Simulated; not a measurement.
# ZnS (F-43m): free strain along [111] against strain, fitted and tested on a withheld row

The database entry behind the starting cell differs from later determinations by our own check (about 0.1 % short), so it need not match the best structure at ambient conditions.

System: ZnS (F-43m), 1 S and 1 Zn in the cell. From the study “ZnS (F-43m): modes against biaxial strain in the (111) plane”.

Method: DFT PBE, scalar-relativistic, plane waves, PAW; PAW set soft_1. Settings shared by all rows: cutoff 420 eV. Only the zone centre was solved, so an instability at another wavevector cannot show here.

Stress is positive in compression; energies are extrapolated to zero smearing, and E0 is that at rest; the axis is the normal of the plane; the edges not held and the atoms are relaxed in each cell.

Computed values, one withheld:

```tsv
strain (%)	free strain along [111] (%)
-4	2.518
-3	1.864
-2	?
-1	0.604
0	0.000
1	-0.583
2	-1.144
3	-1.686
4	-2.207
```

Q: Fit the rows given and predict the free strain along [111] at strain = -2 %.

**Law.** A free edge answers a strain in proportion at first, so a cubic holds the ratio and its change. In symbols, y = c0 + c1 x + c2 x² + c3 x³, both in %, with free strain along [111] in %.

**Fit.** Least squares on 8 rows gives c0 = 0.0010199, c1 = -0.59296, c2 = 0.0096892 and c3 = 1.4635e-4.

```tsv
strain (%)	computed	fit	computed − fit
-4	2.518	2.5185	-0.0005
-3	1.864	1.8632	0.0008
-1	0.604	0.6035	0.0005
0	0.000	0.0010	-0.0010
1	-0.583	-0.5821	-0.0009
2	-1.144	-1.1450	0.0010
3	-1.686	-1.6867	0.0007
4	-2.207	-2.2064	-0.0006
```

At zero strain the ratio is −c1 = 0.593, the biaxial relaxation ratio of this plane.

**Prediction.** At strain = -2 % the law predicts 1.2245 %. The computed value is 1.225 %, within one unit of its last digit of the prediction. The row lies between fitted rows, so this is an interpolation. The miss is of the size of the rounding of the printed values.

Measured cost of this study's runs, whether or not they are used above (PBE, ZnS, 2 atoms, cutoff 420 eV), all on 4 threads of Arm Neoverse V1, shared host:

| run | k-mesh | runs | wall time |
| --- | --- | --- | --- |
| cell relaxation | 10×10×10 | 1 | 3.9 s |
| cell relaxation | 12×12×12 | 9 | 5.2 to 17 s each |
| DFPT phonons | 12×12×12 | 9 | 35 to 51 s each |

[Logs are printed without paths, hosts, clocks, repeated set-up lines and the standing remarks that a program may print on its own settings, such as how far it seeks lower states.]

[Hosts, paths, dates, database ids (printed as entryN), source tags and the programs' standing remarks are cut or masked in the printed files.]
